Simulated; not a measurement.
## Cost against accuracy in the optics of TiS2 (model structure)

How far do the settings move the optical read-outs of TiS2 (model structure)? The cell was made here by substitution or stacking, whether or not such a phase is known.

Calculated with an electronic-structure code; DFT, PBE, plane-wave PAW, default files, scalar-relativistic, independent-particle optical response without local fields.

### 1. The starting structure

The cell holds 6 atoms: 2 Ti and 4 S. Cell: a = 3.426 Å, b = 3.426 Å, c = 41.213 Å, α = 90.0°, β = 90.0°, γ = 120.0°. A layer of TiS2 put 3.1 Å above a layer of TiS2 on their mean lattice constant, shifted by (0.667, 0.333) and turned by 180 degrees. Vacuum lies along c. The height across the vacuum is the one that the program set for its solve, not the one typed.

### 2. Relaxation

The structure was built or cut out here, so it is relaxed before any spectrum is computed.

This step: DFT, PBE, plane-wave PAW, default files, scalar-relativistic, relaxation.

File input.yaml:

```yaml
crystal:
  lattice:
    - [3.42574169, 0.0, 0.0]
    - [-1.71287085, 2.96677933, 0.0]
    - [0.0, 0.0, 24.7063289]
  atoms:
    - { symbol: Ti, position: [0.0, 0.0, 0.38060363] }
    - { symbol: Ti, position: [0.66666667, 0.33333333, 0.61953692] }
    - { symbol: S, position: [0.66666667, 0.33333333, 0.43726304] }
    - { symbol: S, position: [0.33333333, 0.66666667, 0.32380367] }
    - { symbol: S, position: [0.0, 0.0, 0.67619633] }
    - { symbol: S, position: [0.33333334, 0.66666666, 0.56273696] }
  periodic: [true, true, false]
kpoints:
  mp_grid: { grid: [9, 9, 1] }
scf:
  occupations: { method: fermi_dirac, width: 0.05 }
hamiltonian:
  xc: pbe
  pseudopotentials: { kind: paw }
  dispersion: d3bj
output:
  forces: true
  stress: true
relax:
  f_tol: 0.02
  max_steps: 50
  cell: {}
```

Command:

```console
$ dft run input.yaml --threads 4 --pin off --max-ram 8192MiB --backend cpu --events-out ev --progress --plain --runs-dir out
```

Numbers of over 12 decimals in the logs are rounded to 6 here.

Output:

```text
[...]
- [-1.680353, 2.910457, 0]
    - [0, 0, 41.212658]
  atoms:
    - { symbol: Ti, position: [5.242719815530444e-17, 4.934324569973652e-17, 0.230372] }
    - { symbol: Ti, position: [0.666667, 0.333333, 0.369221] }
    - { symbol: S, position: [0.666667, 0.333333, 0.264999] }
    - { symbol: S, position: [0.333333, 0.666667, 0.195417] }
    - { symbol: S, position: [5.242719815530444e-17, 4.934324569973652e-17, 0.404079] }
    - { symbol: S, position: [0.333333, 0.666667, 0.334448] }
[key lines of the parts left out:]
SCF converged after 7 iterations
Free energy (F): -8617.307078 eV
Fermi energy:    -5.777752 eV
P = ½ c Tr σ = 0.0178 N/m
```

It took 13 s on 4 threads of Intel Xeon Platinum 8559C (Emerald Rapids), shared host; peak memory 0.79 GiB.

With the open boundary the program solves in a cell lengthened to 41.2 Å along the normal; volumes below are of that cell.

The steps of the relaxation:

| step | energy less that of the first step (eV) | largest force component (eV/Å) | volume (Å³) |
| --- | --- | --- | --- |
| 1 | 0.0000 | 0.1070 | 418.86 |
| 2 | -0.0385 | 0.3278 | 402.27 |
| 3 | -0.0507 | 0.0274 | 404.15 |
| 4 | -0.0515 | 0.0263 | 403.75 |
| 5 | -0.0518 | 0.0046 | 403.11 |
| 6* | -0.0515 | 0.0045 | 403.11 |

Relaxation steps marked * repeat the geometry before them on a plane-wave basis chosen anew for their cell, so energy and pressure can jump there.

The run keeps the 6 symmetry operations that it works with, so distortions that break them were not tested.

| cell as run | before | after | change |
| --- | --- | --- | --- |
| a (Å) | 3.426 | 3.361 | -1.9 % |
| b (Å) | 3.426 | 3.361 | -1.9 % |

The atoms that moved most (Å, along periodic axes as changes of fractional coordinates times the final cell, across vacuum about the mean position):

| atom | dx | dy | dz | length |
| --- | --- | --- | --- | --- |
| S6 | 0.000 | 0.000 | -0.120 | 0.120 |
| S3 | 0.000 | 0.000 | 0.118 | 0.118 |
| Ti1 | 0.000 | 0.000 | 0.091 | 0.091 |
| Ti2 | 0.000 | 0.000 | -0.090 | 0.090 |
| S4 | 0.000 | 0.000 | 0.054 | 0.054 |
| S5 | 0.000 | 0.000 | -0.053 | 0.053 |

The relaxation ends with a largest force component of 0.0045 eV/Å.

### 3. Spectrum

The spectrum is a sum over vertical transitions between filled and empty bands at the fixed density, so many empty bands are needed.

This step: DFT, PBE, plane-wave PAW, default files, scalar-relativistic, independent-particle optical response without local fields.

File input.yaml:

```yaml
crystal:
  lattice:
    - [3.3607067124, 2.8e-09, 0.0]
    - [-1.6803533587, 2.9104573862, 0.0]
    - [0.0, 0.0, 41.2126579198]
  atoms:
    - { symbol: Ti, position: [0.0, 0.0, 0.2303724956] }
    - { symbol: Ti, position: [0.6666666667, 0.3333333333, 0.3692210637] }
    - { symbol: S, position: [0.6666666667, 0.3333333333, 0.2649985346] }
    - { symbol: S, position: [0.3333333333, 0.6666666667, 0.1954170689] }
    - { symbol: S, position: [0.0, 0.0, 0.4040786219] }
    - { symbol: S, position: [0.3333333333, 0.6666666667, 0.3344484641] }
  periodic: [true, true, false]
kpoints:
  mp_grid: { grid: [12, 12, 1] }
scf:
  occupations: { method: fermi_dirac, width: 0.1 }
hamiltonian:
  xc: pbe
  pseudopotentials: { kind: paw }
output:
  optics:
    e_range: [0, 12]
    de: 0.05
    sigma: 0.1
    drude_damping: 0.05
    nscf_kmesh: { grid: [18, 18, 1] }
    bands: { spectra_wanted_up_to: 12 }
```

Output:

```text
[...]
Crystal: 6 atoms, lattice volume = 403.109 Å³
Basis set: ecut = 420 eV, 7973 PW (Γ)
Bands: 30, of which v1, the nominal top of the filled ones, is band 24 counted from 1 (23 counted from 0)
[...]
k-points: 19 of 144 (time reversal used)
[...]
SCF 1 converged in 11 iterations: F = -8615.317784 eV  dr2 = 5.67e-12
[...]
SCF converged after 11 iterations
Free energy (F): -8615.317784 eV
[...]
Fermi energy:    -5.862286 eV
[...]
(head of the table of spectra)
# intraband_term = drude
# n_periodic_directions = 2
# eps1_interband_at_0(xx yy zz xy xz yz) = 18.047536 18.047536 5.075091 -0.000000 0.000000 0.000000
# eps1_interband_at_0_completed(xx yy zz) = 18.056039 18.056039 5.083947
# k_sum = mesh_cells
# eps2_relative_error = 0.0008
# drude_weight_relative_error = 0.0088
# eps1_interband_at_0_relative_error = 0.0072
# f_sum_interband_n_eff(xx yy zz) = 33.953228 33.953228 34.251932
# f_sum_interband_n_eff_momentum_only(xx yy zz) = 37.001412 37.001412 37.452763
# fermi_ev = -5.857423
# fermi_mp_grid = 18 18 1
# fermi_mp_shift = 0 0 0
# occupation_method = fermi_dirac
# smearing_width_ev = 1e-1
# drude_damping_ev = 5e-2
# drude_plasma_energy_squared_ev2(xx yy zz xy xz yz) = 1.218470 1.218470 0.000000 -0.000000 0.000000 0.000000
# drude_plasma_energy_ev(xx yy zz) = 1.103843 1.103843 0.000000
# f_sum_intraband_n_eff(xx yy zz) = 0.356224 0.356224 0.000000
# f_sum_n_eff(xx yy zz) = 34.309452 34.309452 34.251932 of n_electrons = 48.000000
```

It took 98 s on 4 threads; peak memory 2 GiB; 6.2 min of CPU time.

This step gave:

```
strongest absorbance peak                           : 1.547 eV
peak absorbance                                     : 28.01 %
bands summed                                        : 96
spectra valid up to                                 : 19.96 eV
program's estimate of the k-sum error in Im epsilon : 0.08 %
electrons in the f-sum                              : 34.31
```

The absorbance of the free sheet, E ∥ x or y has structure finer than the step of the table below, so its rows give means over 0.25 eV, whole bins alone (the curve runs from 0.3 to 12 eV). Peaks (eV: height): 1.550: 28.0, 4.150: 27.2, 5.150: 23.8, 8.250: 15.2, 10.150: 23.9.

Absorbance of the free sheet, E ∥ x or y against photon energy; means over each step:

| photon energy (eV) | absorbance of the free sheet, E ∥ x or y (%) |
| --- | --- |
| 0.50 | 1.86 |
| 0.75 | 3.78 |
| 1.00 | 6.72 |
| 1.25 | 13.2 |
| 1.50 | 25.7 |
| 1.75 | 19.5 |
| 2.00 | 10.6 |
| 2.25 | 7.39 |
| 2.50 | 6.40 |
| 2.75 | 6.83 |
| 3.00 | 11.6 |
| 3.25 | 12.3 |
| 3.50 | 12.7 |
| 3.75 | 18.3 |
| 4.00 | 24.1 |
| 4.25 | 24.8 |
| 4.50 | 21.1 |
| 4.75 | 21.0 |
| 5.00 | 22.2 |
| 5.25 | 21.2 |
| 5.50 | 15.6 |
| 5.75 | 14.8 |
| 6.00 | 15.5 |
| 6.25 | 11.2 |
| 6.50 | 8.45 |
| 6.75 | 9.08 |
| 7.00 | 6.15 |
| 7.25 | 5.65 |
| 7.50 | 4.71 |
| 7.75 | 5.22 |
| 8.00 | 9.64 |
| 8.25 | 14.4 |
| 8.50 | 11.2 |
| 8.75 | 13.0 |
| 9.00 | 15.8 |
| 9.25 | 18.9 |
| 9.50 | 20.5 |
| 9.75 | 20.7 |
| 10.00 | 23.3 |
| 10.25 | 23.5 |
| 10.50 | 23.1 |
| 10.75 | 21.6 |
| 11.00 | 21.4 |
| 11.25 | 21.6 |
| 11.50 | 20.2 |
| 11.75 | 20.1 |

### 4. Coarser mesh, 12×12×1

The spectrum is a sum over the zone, so the mesh is the first thing to converge.

input.yaml: that of step 3 with these lines changed.

```diff
@@ -26,3 +26,3 @@
     drude_damping: 0.05
-    nscf_kmesh: { grid: [18, 18, 1] }
+    nscf_kmesh: { grid: [12, 12, 1] }
     bands: { spectra_wanted_up_to: 12 }
```

Output:

```text
[...]
Crystal: 6 atoms, lattice volume = 403.109 Å³
Basis set: ecut = 420 eV, 7973 PW (Γ)
Bands: 30, of which v1, the nominal top of the filled ones, is band 24 counted from 1 (23 counted from 0)
[...]
k-points: 19 of 144 (time reversal used)
[...]
SCF 1 converged in 11 iterations: F = -8615.317784 eV  dr2 = 5.67e-12
[...]
SCF converged after 11 iterations
Free energy (F): -8615.317784 eV
[...]
Fermi energy:    -5.862286 eV
[...]
(head of the table of spectra)
# intraband_term = drude
# n_periodic_directions = 2
[...]
# eps1_interband_at_0_completed(xx yy zz) = 18.054209 18.054209 5.083548
# k_sum = mesh_cells
# eps2_relative_error = 0.0005
# drude_weight_relative_error = 0.0013
# eps1_interband_at_0_relative_error = 0.0037
# f_sum_interband_n_eff(xx yy zz) = 33.952089 33.952089 34.251934
# f_sum_interband_n_eff_momentum_only(xx yy zz) = 37.000049 37.000049 37.452430
# fermi_ev = -5.857436
# fermi_mp_grid = 12 12 1
# fermi_mp_shift = 0 0 0
# occupation_method = fermi_dirac
# smearing_width_ev = 1e-1
# drude_damping_ev = 5e-2
[...]
# drude_plasma_energy_ev(xx yy zz) = 1.103758 1.103758 0.000000
# f_sum_intraband_n_eff(xx yy zz) = 0.356169 0.356169 0.000000
# f_sum_n_eff(xx yy zz) = 34.308258 34.308258 34.251934 of n_electrons = 48.000000
```

Run time: 67 s. Hardware: 4 threads; peak memory 2 GiB; 4.1 min of CPU time.

This step gave:

- program's estimate of the k-sum error in Im epsilon: 0.05 %

The absorbance of the free sheet has structure finer than the step of the table below, so its rows give means over 0.25 eV, whole bins alone (the curve runs from 0.3 to 12 eV). Peaks (eV: height): base run 1.550: 28.0, 4.150: 27.2, 5.150: 23.8, 8.250: 15.2, 10.150: 23.9; coarser mesh, 12×12×1 1.550: 28.0, 4.150: 27.2, 5.150: 23.8, 8.250: 15.2, 10.150: 23.9.

The runs together. The absorbance of the free sheet by photon energy; means over each step:

| photon energy (eV) | base run (%) | coarser mesh, 12×12×1 (%) |
| --- | --- | --- |
| 0.50 | 1.86 | 1.86 |
| 0.75 | 3.78 | 3.78 |
| 1.00 | 6.72 | 6.72 |
| 1.25 | 13.2 | 13.2 |
| 1.50 | 25.7 | 25.7 |
| 1.75 | 19.5 | 19.5 |
| 2.00 | 10.6 | 10.6 |
| 2.25 | 7.39 | 7.38 |
| 2.50 | 6.40 | 6.40 |
| 2.75 | 6.83 | 6.83 |
| 3.00 | 11.6 | 11.6 |
| 3.25 | 12.3 | 12.3 |
| 3.50 | 12.7 | 12.7 |
| 3.75 | 18.3 | 18.3 |
| 4.00 | 24.1 | 24.1 |
| 4.25 | 24.8 | 24.8 |
| 4.50 | 21.1 | 21.1 |
| 4.75 | 21.0 | 21.0 |
| 5.00 | 22.2 | 22.2 |
| 5.25 | 21.2 | 21.2 |
| 5.50 | 15.6 | 15.6 |
| 5.75 | 14.8 | 14.8 |
| 6.00 | 15.5 | 15.5 |
| 6.25 | 11.2 | 11.2 |
| 6.50 | 8.45 | 8.45 |
| 6.75 | 9.08 | 9.08 |
| 7.00 | 6.15 | 6.15 |
| 7.25 | 5.65 | 5.65 |
| 7.50 | 4.71 | 4.71 |
| 7.75 | 5.22 | 5.22 |
| 8.00 | 9.64 | 9.64 |
| 8.25 | 14.4 | 14.4 |
| 8.50 | 11.2 | 11.2 |
| 8.75 | 13.0 | 13.0 |
| 9.00 | 15.8 | 15.8 |
| 9.25 | 18.9 | 18.9 |
| 9.50 | 20.5 | 20.5 |
| 9.75 | 20.7 | 20.7 |
| 10.00 | 23.3 | 23.3 |
| 10.25 | 23.5 | 23.5 |
| 10.50 | 23.1 | 23.1 |
| 10.75 | 21.6 | 21.6 |
| 11.00 | 21.4 | 21.4 |
| 11.25 | 21.6 | 21.6 |
| 11.50 | 20.2 | 20.2 |
| 11.75 | 20.1 | 20.1 |

The strongest peak stays at 1.55 eV, in 68 % of the base run's time.

### 5. Another setting tried

In this try the input is made faulty on purpose, to show what that does.

input.yaml: that of step 4 with these lines changed.

```diff
@@ -17,2 +17,3 @@
   occupations: { method: fermi_dirac, width: 0.1 }
+  max_iter: 60
 hamiltonian:
@@ -26,3 +27,4 @@
     drude_damping: 0.05
-    nscf_kmesh: { grid: [12, 12, 1] }
+    nscf_kmesh: { grid: [1, 1, 1] }
     bands: { spectra_wanted_up_to: 12 }
+    kdotp_interpolation: "off"
```

Output:

```text
[...]
Crystal: 6 atoms, lattice volume = 403.109 Å³
Basis set: ecut = 420 eV, 7973 PW (Γ)
Bands: 30, of which v1, the nominal top of the filled ones, is band 24 counted from 1 (23 counted from 0)
Symmetry: 6 space group operations
[...]
k-points: 19 of 144 (time reversal used)
[...]
SCF iter   1: F=—  HF=-8615.320959 eV  |F-HF|=—  |Δ(HF+E_count)|=         —  Δρ=1.64e-3  dr2=3.67e-2  ethr=1.77e-3  ⟨swp⟩=9.2  Hψ=3564  notcnv=0
[...]
SCF iter  11: F=-8615.317784 eV  HF=-8615.317784 eV  |F-HF|=3.09e-11  |Δ(HF+E_count)|=  3.37e-10  Δρ=4.01e-8  dr2=5.67e-12  ethr=1.00e-12  ⟨swp⟩=4.4  Hψ=2423  notcnv=0
SCF 1 converged in 11 iterations: F = -8615.317784 eV  dr2 = 5.67e-12
[...]
NSCF: frozen V_eff on 1 k-points
SCF converged after 11 iterations
Free energy (F): -8615.317784 eV
[...]
Internal energy: -8615.287584 eV  (E = F + TS)
E sigma→0 (E₀):  -8615.302684 eV
Entropy (-TS):   -0.030201 eV (-5.033 meV/atom)
Fermi energy:    -5.862286 eV
[...]
--- Band table (eV; the first three rows and the last of 19) ---
  k-point 0: bands = [... 20 lower, -5.7177, -5.7177, -5.6239, -5.6239, -5.2644, -5.2644, -5.2394, -5.2394, ... 2 higher]
  k-point 1: bands = [... 20 lower, -6.4208, -6.3542, -6.1320, -6.0448, -5.1041, -5.0725, -4.8724, -4.8300, ... 2 higher]
  k-point 2: bands = [... 20 lower, -7.0565, -6.6321, -6.5356, -6.4250, -5.1949, -5.1564, -4.4479, -4.3951, ... 2 higher]
  k-point 18: bands = [... 20 lower, -8.3460, -8.2311, -8.1332, -8.0022, -4.4956, -4.4724, -4.1747, -4.0943, ... 2 higher]
  the weakly bound empty levels are not read free of the cell's end (no_gap_told)
```

It took 7.1 s on 4 threads; peak memory 0.75 GiB.

In the SCF lines HF is the Harris–Foulkes energy and dr2 the Hartree energy of the density residual, in eV; the loop may stop once dr2 is under the threshold and the program's other checks hold. Hψ counts applications of the Hamiltonian.

The run finished. A setting was moved off its sound value on purpose, so it serves as a test and not as the result.

The fault put into the input: one k-point with the interpolation off (output.optics.kdotp_interpolation = "off" and output.optics.nscf_kmesh.grid = [1, 1, 1]).

The cure is to go back to the base run's input.

### 6. Functional PBEsol

Another local or semilocal functional on the same cell shows how much of the result is the choice of functional.

This step: DFT, PBEsol, plane-wave PAW, default files, scalar-relativistic, independent-particle optical response without local fields.

input.yaml: that of step 5 with these lines changed.

```diff
@@ -17,5 +17,4 @@
   occupations: { method: fermi_dirac, width: 0.1 }
-  max_iter: 60
 hamiltonian:
-  xc: pbe
+  xc: pbesol
   pseudopotentials: { kind: paw }
@@ -27,4 +26,3 @@
     drude_damping: 0.05
-    nscf_kmesh: { grid: [1, 1, 1] }
+    nscf_kmesh: { grid: [18, 18, 1] }
     bands: { spectra_wanted_up_to: 12 }
-    kdotp_interpolation: "off"
```

Output:

```text
[...]
Crystal: 6 atoms, lattice volume = 403.109 Å³
Basis set: ecut = 420 eV, 7973 PW (Γ)
Bands: 30, of which v1, the nominal top of the filled ones, is band 24 counted from 1 (23 counted from 0)
[...]
k-points: 19 of 144 (time reversal used)
[...]
SCF 1 converged in 14 iterations: F = -8495.412073 eV  dr2 = 5.61e-12
[...]
SCF converged after 14 iterations
Free energy (F): -8495.412073 eV
[...]
Fermi energy:    -5.901317 eV
[...]
(head of the table of spectra)
# intraband_term = drude
# n_periodic_directions = 2
[...]
# eps1_interband_at_0_completed(xx yy zz) = 19.182724 19.182724 5.358331
# k_sum = mesh_cells
# eps2_relative_error = 0.0008
# drude_weight_relative_error = 0.0074
# eps1_interband_at_0_relative_error = 0.0062
# f_sum_interband_n_eff(xx yy zz) = 33.902195 33.902195 34.251658
# f_sum_interband_n_eff_momentum_only(xx yy zz) = 36.951316 36.951316 37.473351
# fermi_ev = -5.893035
# fermi_mp_grid = 18 18 1
# fermi_mp_shift = 0 0 0
# occupation_method = fermi_dirac
# smearing_width_ev = 1e-1
# drude_damping_ev = 5e-2
[...]
# drude_plasma_energy_ev(xx yy zz) = 1.184535 1.184535 0.000000
# f_sum_intraband_n_eff(xx yy zz) = 0.410208 0.410208 0.000000
# f_sum_n_eff(xx yy zz) = 34.312402 34.312402 34.251658 of n_electrons = 48.000000
```

Wall time 1.8 min (4 threads); peak memory 2 GiB.

This step gave:

```
strongest absorbance peak                           : 1.514 eV
peak absorbance                                     : 28.14 %
bands summed                                        : 95
spectra valid up to                                 : 19.80 eV
program's estimate of the k-sum error in Im epsilon : 0.08 %
```

The absorbance of the free sheet has structure finer than the step of the table below, so its rows give means over 0.5 eV, whole bins alone (the curve runs from 0.3 to 12 eV). Peaks (eV: height): base run 1.55: 28.0, 4.15: 27.2, 5.15: 23.8, 8.25: 15.2, 10.15: 23.9; functional PBEsol 1.50: 28.1, 4.15: 27.3, 5.15: 23.8, 5.95: 17.1, 10.10: 24.0.

The runs together. The absorbance of the free sheet by photon energy; means over each step:

| photon energy (eV) | base run (%) | functional PBEsol (%) |
| --- | --- | --- |
| 1.0 | 6.96 | 7.46 |
| 1.5 | 22.7 | 23.2 |
| 2.0 | 11.3 | 10.7 |
| 2.5 | 6.45 | 6.50 |
| 3.0 | 10.7 | 11.2 |
| 3.5 | 13.2 | 13.2 |
| 4.0 | 23.9 | 23.7 |
| 4.5 | 21.6 | 21.5 |
| 5.0 | 22.2 | 22.1 |
| 5.5 | 16.2 | 16.5 |
| 6.0 | 14.8 | 15.2 |
| 6.5 | 8.99 | 9.16 |
| 7.0 | 6.88 | 7.27 |
| 7.5 | 4.88 | 5.44 |
| 8.0 | 9.89 | 9.95 |
| 8.5 | 12.2 | 14.5 |
| 9.0 | 15.9 | 17.1 |
| 9.5 | 20.3 | 20.8 |
| 10.0 | 22.9 | 23.1 |
| 10.5 | 22.8 | 21.8 |
| 11.0 | 21.4 | 21.2 |
| 11.5 | 20.5 | 20.1 |

The strongest peak goes from 1.55 to 1.51 eV, at about the same cost.

### 7. Uniaxial strain, x +6.0 %

How does the response follow a deformation of the cell?

This step: DFT, PBE, plane-wave PAW, default files, scalar-relativistic, independent-particle optical response without local fields.

input.yaml: that of step 6 with these lines changed.

```diff
@@ -2,4 +2,4 @@
   lattice:
-    - [3.3607067124, 2.8e-09, 0.0]
-    - [-1.6803533587, 2.9104573862, 0.0]
+    - [3.5623491152, 2.8e-09, 0.0]
+    - [-1.7811745602, 2.9104573862, 0.0]
     - [0.0, 0.0, 41.2126579198]
@@ -18,3 +18,3 @@
 hamiltonian:
-  xc: pbesol
+  xc: pbe
   pseudopotentials: { kind: paw }
@@ -26,3 +26,3 @@
     drude_damping: 0.05
-    nscf_kmesh: { grid: [18, 18, 1] }
+    nscf_kmesh: { grid: [16, 16, 1] }
     bands: { spectra_wanted_up_to: 12 }
```

Output:

```text
[...]
Crystal: 6 atoms, lattice volume = 427.296 Å³
Basis set: ecut = 420 eV, 8341 PW (Γ)
Bands: 30, of which v1, the nominal top of the filled ones, is band 24 counted from 1 (23 counted from 0)
[...]
k-points: 43 of 144 (time reversal used)
[...]
SCF 1 converged in 13 iterations: F = -8615.238161 eV  dr2 = 1.22e-12
[...]
SCF converged after 13 iterations
Free energy (F): -8615.238161 eV
[...]
Fermi energy:    -5.963090 eV
[...]
(head of the table of spectra)
# intraband_term = drude
# n_periodic_directions = 2
[...]
# eps1_interband_at_0_completed(xx yy zz) = 9.089978 11.707599 4.458279
# k_sum = mesh_cells
# eps2_relative_error = 0.0002
# drude_weight_relative_error = 0.0013
# eps1_interband_at_0_relative_error = 0.0037
# f_sum_interband_n_eff(xx yy zz) = 34.102260 34.092148 34.229166
# f_sum_interband_n_eff_momentum_only(xx yy zz) = 37.189429 37.145326 37.418145
# fermi_ev = -5.964256
# fermi_mp_grid = 16 16 1
# fermi_mp_shift = 0 0 0
# occupation_method = fermi_dirac
# smearing_width_ev = 1e-1
# drude_damping_ev = 5e-2
[...]
# drude_plasma_energy_ev(xx yy zz) = 0.774658 0.840537 0.000000
# f_sum_intraband_n_eff(xx yy zz) = 0.185966 0.218941 0.000000
# f_sum_n_eff(xx yy zz) = 34.288226 34.311089 34.229166 of n_electrons = 48.000000
```

It took 3.8 min on 4 threads; peak memory 3.3 GiB.

Read-outs, printed or worked out from the files:

```
strongest absorbance peak                           : 3.806 eV
peak absorbance                                     : 26.18 %
bands summed                                        : 99
spectra valid up to                                 : 19.76 eV
program's estimate of the k-sum error in Im epsilon : 0.02 %
electrons in the f-sum                              : 34.29
```

The atoms keep their fractional positions in the strained cell; they aren't relaxed.

The strongest peak, at 1.55 eV before, now lies at 3.81 eV, at 2.3 times the base run's time.

(Continued in part 2 of 2.)

[Logs are printed without paths, hosts, clocks, repeated set-up lines and the standing remarks that a program may print on its own settings, such as how far it seeks lower states.]

[Hosts, paths, dates, database ids (printed as entryN), source tags and the programs' standing remarks are cut or masked in the printed files.]
